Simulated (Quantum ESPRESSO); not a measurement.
# FeSb: parallel and opposed starts

Aim: find out which collinear order of FeSb costs least.

Program: Quantum ESPRESSO 7.5. Level of theory: PBE; plane waves with GBRV 1.5 PBE potentials, no spin-orbit coupling. Results are calculated unless marked as measured.

The database entry behind the starting cell differs from later determinations by our own check (0.1 to 0.3 % short, probably kX units), so it need not match the best structure at ambient conditions.

**1. The structure**

It takes space group P6_3/mmc (No. 194, hexagonal). The conventional cell has a = 4.060 Å, b = 4.060 Å, c = 5.130 Å, α = 90.00°, β = 90.00°, γ = 120.00°. Fe has 2 Fe at 2.56 Å and 6 Sb at 2.67 Å nearest. Nearest to Sb lie 6 Fe at 2.67 Å. Farther neighbours are not listed.

Structure file:

```cif
data_structure
_symmetry_space_group_name_H-M 'P6_3/mmc'
_symmetry_Int_Tables_number 194
_cell_length_a 4.0600
_cell_length_b 4.0600
_cell_length_c 5.1300
_cell_angle_alpha 90.000
_cell_angle_beta 90.000
_cell_angle_gamma 120.000
_cell_volume 73.23
loop_
_atom_site_label
_atom_site_type_symbol
_atom_site_symmetry_multiplicity
_atom_site_Wyckoff_symbol
_atom_site_fract_x
_atom_site_fract_y
_atom_site_fract_z
_atom_site_occupancy
Fe1 Fe 2 a 0.00000 0.00000 0.00000 1
Sb1 Sb 2 c 0.33333 0.66667 0.25000 1
```

The cell comes from the Crystallography Open Database.

**2. Start 1: ferro ++**

The signs are those of the starting moments on the seeded atoms, the atoms that are given a moment.

pw.in reads:

```
&CONTROL
  calculation = 'scf'
  prefix = 'pwscf'
  outdir = './tmp'
  pseudo_dir = './pseudo'
  disk_io = 'nowf'
/
&SYSTEM
  ibrav = 0
  celldm(1) = 8
  nat = 4
  ntyp = 2
  ecutwfc = 40
  ecutrho = 280
  nbnd = 43
  occupations = 'smearing'
  smearing = 'fd'
  degauss = 0.00367493
  nspin = 2
  starting_magnetization(1) = 0.175
  starting_magnetization(2) = 0
/
&ELECTRONS
  conv_thr = 8d-09
  electron_maxstep = 150
  mixing_beta = 0.3
/
ATOMIC_SPECIES
Fe     55.8450 fe_pbe_v1.5.uspp.F.UPF
Sb    121.7600 sb_pbe_v1.4.uspp.F.UPF
CELL_PARAMETERS alat
   0.9590360082476    0.0000000000000    0.0000000000000
  -0.4795180041238    0.8305495462947    0.0000000000000
   0.0000000000000    0.0000000000000    1.2117868774163
ATOMIC_POSITIONS crystal
Fe      0.0000000000    0.0000000000    0.0000000000
Fe      0.0000000000    0.0000000000    0.5000000000
Sb      0.3333333333    0.6666666667    0.2500000000
Sb      0.6666666667    0.3333333333    0.7500000000
K_POINTS automatic
10 10 6 0 0 0
```

The run is started by

```sh
$ OMP_NUM_THREADS=1 mpirun -n 4 pw.x -nk 4 -in pw.in > pw.out
```

The program printed:

```text
Program PWSCF v.7.5 starts

     Message from routine setup:
     using ibrav=0 with symmetry is DISCOURAGED, use correct ibrav instead

     K-points division:     npool     =       4
     Subspace diagonalization in iterative solution of the eigenvalue problem:

     G-vector sticks info
     --------------------
     sticks:   dense  smooth     PW     G-vecs:    dense   smooth      PW
     Sum        1147     649    199                39093    16887    2763

     Using Slab Decomposition

     bravais-lattice index     =            0
     lattice parameter (alat)  =       8.0000  a.u.
     unit-cell volume          =     494.1931 (a.u.)^3
     number of atoms/cell      =            4
     number of atomic types    =            2
     number of electrons       =        62.00
     number of Kohn-Sham states=           43
     kinetic-energy cutoff     =      40.0000  Ry
     charge density cutoff     =     280.0000  Ry
     scf convergence threshold =      8.0E-09
     mixing beta               =       0.3000
     number of iterations used =            8  plain     mixing
     Exchange-correlation=  SLA  PW   PBX  PBC
                           (   1   4   3   4   0   0   0)

     celldm(1)=   8.000000  celldm(2)=   0.000000  celldm(3)=   0.000000
     celldm(4)=   0.000000  celldm(5)=   0.000000  celldm(6)=   0.000000

     crystal axes: (cart. coord. in units of alat)
               a(1) = (   0.959036   0.000000   0.000000 )
               a(2) = (  -0.479518   0.830550   0.000000 )
               a(3) = (   0.000000   0.000000   1.211787 )

     reciprocal axes: (cart. coord. in units 2 pi/alat)
               b(1) = (  1.042714  0.602011 -0.000000 )
               b(2) = (  0.000000  1.204022  0.000000 )
               b(3) = (  0.000000 -0.000000  0.825228 )

     PseudoPot. # 1 for Fe read from file:
     fe_pbe_v1.5.uspp.F.UPF
     Pseudo is Ultrasoft + core correction, Zval = 16.0
     Generated by new atomic code, or converted to UPF format
     Using radial grid of  861 points,  6 beta functions with:
                l(1) =   0
                l(2) =   0
                l(3) =   1
                l(4) =   1
                l(5) =   2
                l(6) =   2
     Q(r) pseudized with  8 coefficients,  rinner =    1.000   1.000   1.000
                                                       1.000   1.000

     PseudoPot. # 2 for Sb read from file:
     sb_pbe_v1.4.uspp.F.UPF
     Pseudo is Ultrasoft + core correction, Zval = 15.0
     Generated by new atomic code, or converted to UPF format
     Using radial grid of  891 points,  6 beta functions with:
                l(1) =   0
                l(2) =   0
                l(3) =   1
                l(4) =   1
                l(5) =   2
                l(6) =   2
     Q(r) pseudized with  8 coefficients,  rinner =    1.350   1.350   1.350
                                                       1.350   1.350

     atomic species   valence    mass     pseudopotential
     Fe               16.00    55.84500     Fe( 1.00)
     Sb               15.00   121.76000     Sb( 1.00)

     Starting magnetic structure
     atomic species   magnetization
     Fe              0.175
     Sb              0.000

     24 Sym. Ops., with inversion, found (12 have fractional translation)

   Cartesian axes

     site n.     atom                  positions (alat units)
         1        Fe     tau(   1) = (   0.0000000   0.0000000   0.0000000  )
         2        Fe     tau(   2) = (   0.0000000   0.0000000   0.6058934  )
         3        Sb     tau(   3) = (  -0.0000000   0.5536997   0.3029467  )
         4        Sb     tau(   4) = (   0.4795180   0.2768498   0.9088402  )

     number of k points=    56  Fermi-Dirac smearing, width (Ry)=  0.0037
                       cart. coord. in units 2pi/alat
        k(    1) = (   0.0000000   0.0000000   0.0000000), wk =   0.0016667
        k(    2) = (   0.0000000   0.0000000   0.1375379), wk =   0.0033333
        k(    3) = (   0.0000000   0.0000000   0.2750759), wk =   0.0033333
        k(    4) = (   0.0000000   0.0000000  -0.4126138), wk =   0.0016667
        k(    5) = (   0.0000000   0.1204022   0.0000000), wk =   0.0100000
        [... 51 further k-points ...]

     Dense  grid:    39093 G-vectors     FFT dimensions: (  45,  45,  54)

     Smooth grid:    16887 G-vectors     FFT dimensions: (  32,  32,  40)

     Check: negative core charge=   -0.000026
     Generating pointlists ...
     new r_m :   0.2499 (alat units)  1.9994 (a.u.) for type    1
     new r_m :   0.2604 (alat units)  2.0828 (a.u.) for type    2

     Initial potential from superposition of free atoms

     starting charge      58.0000, renormalised to      62.0000
     Starting wfcs are   44 randomized atomic wfcs

     Self-consistent Calculation

     iteration #  1     ecut=    40.00 Ry     beta= 0.30
     Davidson diagonalization with overlap
     ethr =  1.00E-02,  avg # of iterations =  5.8

     total energy              =    -868.92176508 Ry
     estimated scf accuracy    <       8.15083313 Ry

     total magnetization       =     3.57 Bohr mag/cell
     absolute magnetization    =     4.17 Bohr mag/cell

     iteration #  2     ecut=    40.00 Ry     beta= 0.30
     Davidson diagonalization with overlap
     ethr =  1.00E-02,  avg # of iterations =  2.5

     total energy              =    -869.32614480 Ry
     estimated scf accuracy    <      10.58068137 Ry

     total magnetization       =     0.77 Bohr mag/cell
     absolute magnetization    =     1.44 Bohr mag/cell

     iteration #  3     ecut=    40.00 Ry     beta= 0.30
     Davidson diagonalization with overlap
     ethr =  1.00E-02,  avg # of iterations =  1.5

     total energy              =    -870.46140855 Ry
     estimated scf accuracy    <       0.72438804 Ry

     total magnetization       =     3.65 Bohr mag/cell
     absolute magnetization    =     4.27 Bohr mag/cell

     [... further iterations left out ...]

     iteration # 13     ecut=    40.00 Ry     beta= 0.30
     Davidson diagonalization with overlap
     ethr =  1.56E-09,  avg # of iterations =  2.6

     total energy              =    -870.57957565 Ry
     estimated scf accuracy    <       0.00000031 Ry

     total magnetization       =     3.17 Bohr mag/cell
     absolute magnetization    =     3.84 Bohr mag/cell

     iteration # 14     ecut=    40.00 Ry     beta= 0.30
     Davidson diagonalization with overlap
     ethr =  4.93E-10,  avg # of iterations =  1.5

     total energy              =    -870.57957585 Ry
     estimated scf accuracy    <       0.00000006 Ry

     total magnetization       =     3.17 Bohr mag/cell
     absolute magnetization    =     3.85 Bohr mag/cell

     iteration # 15     ecut=    40.00 Ry     beta= 0.30
     Davidson diagonalization with overlap
     ethr =  9.65E-11,  avg # of iterations =  2.0

     total energy              =    -870.57957589 Ry
     estimated scf accuracy    <          9.4E-09 Ry

     total magnetization       =     3.17 Bohr mag/cell
     absolute magnetization    =     3.85 Bohr mag/cell

     iteration # 16     ecut=    40.00 Ry     beta= 0.30
     Davidson diagonalization with overlap
     ethr =  1.51E-11,  avg # of iterations =  3.0

     Magnetic moment per site  (integrated on atomic sphere of radius R)
     atom   1 (R=0.250)  charge= 14.6287  magn=  1.7191
     atom   2 (R=0.250)  charge= 14.6287  magn=  1.7191
     atom   3 (R=0.260)  charge= 12.1505  magn= -0.0733
     atom   4 (R=0.260)  charge= 12.1505  magn= -0.0733

     End of self-consistent calculation

     Number of k-points >= 100: set verbosity='high' to print the bands.

     the Fermi energy is    14.3379 ev

!    total energy              =    -870.57957594 Ry
     estimated scf accuracy    <          5.7E-10 Ry
     smearing contrib. (-TS)   =      -0.00297553 Ry
     internal energy E=F+TS    =    -870.57660041 Ry

     The total energy is F=E-TS. E is the sum of the following terms:
     one-electron contribution =    -440.04392301 Ry
     hartree contribution      =     256.31835574 Ry
     xc contribution           =    -146.71099765 Ry
     ewald contribution        =    -540.14003548 Ry

     total magnetization       =     3.17 Bohr mag/cell
     absolute magnetization    =     3.85 Bohr mag/cell

     convergence has been achieved in  16 iterations

=------------------------------------------------------------------------------=
   JOB DONE.
=------------------------------------------------------------------------------=
```

It took 48 s on 4 MPI ranks of Intel Xeon Platinum 8488C (Sapphire Rapids), shared host; peak memory 0.59 GiB.

Spin moment in the atom's sphere by atom:

```tsv
atom	spin moment in the atom's sphere (μB)
Fe1	1.72
Fe2	1.72
Sb3	-0.07
Sb4	-0.07
```

Numbers from this step:

- smearing term TS: 0.04048 eV
- magnetization: 3.171 μB
- absolute magnetization: 3.851 μB
- final state: ferromagnetic

Spin density in the ac plane at fractional y = 0.000, with atoms of Fe within 0.2 Å of it.

Ten even steps from '_' (0.0 e/Å³) to '@' (3.4 e/Å³), each cell a mean:
```
##--____________________::**
....______________________..
____________________________
____________________________
____________________________
____________________________
....____________________....
%%--____________________::##
@@==____________________::%%
==::____________________..--
____________________________
____________________________
____________________________
____________________________
____________________________
++::____________________..==
@@==____________________::%%
```
Columns run along a (4.1 Å), rows up along c (5.1 Å). Atoms in or near the plane, at fractional coordinates: Fe at (0.00, 0.00), Fe at (0.00, 0.50).

Valence density in the ac plane at fractional y = 0.000, with atoms of Fe within 0.2 Å of it. It is the smooth field of the valence electrons, not physical close to the nuclei.

Ten steps, logarithmic in the rise over the least value, from '_' (0 e/Å³) to '@' (22 e/Å³), each cell a mean:
```
@@%%==..____________..--##@@
##++::..______________::==##
--::..________________....::
....____________________....
....____________________....
--::..________________..::--
##++--..______________::==##
@@%%==..____________..--##@@
@@%%++..____________..--##@@
@@##--..____________..::**%%
++--..________________..--==
::..____________________....
....______________________..
::....__________________..::
++==::________________..--++
@@##==..____________..--**@@
@@@@++..____________..==%%@@
```
Columns run along a (4.1 Å), rows up along c (5.1 Å). Atoms in or near the plane, at fractional coordinates: Fe at (0.00, 0.00), Fe at (0.00, 0.50).

(Part 1 of 3 ends here.)

[Logs and program files are shortened in this print: banners, set-up blocks, solver, clock and traceback lines can be left out without a mark of their own.]

[Logs are printed without paths, hosts, clocks, repeated set-up lines and the standing remarks that a program may print on its own settings, such as how far it seeks lower states.]

[Hosts, paths, dates, database ids (printed as entryN), source tags and the programs' standing remarks are cut or masked in the printed files.]

[Where a cell is said to come from a database of computed structures, the database is the Materials Project.]
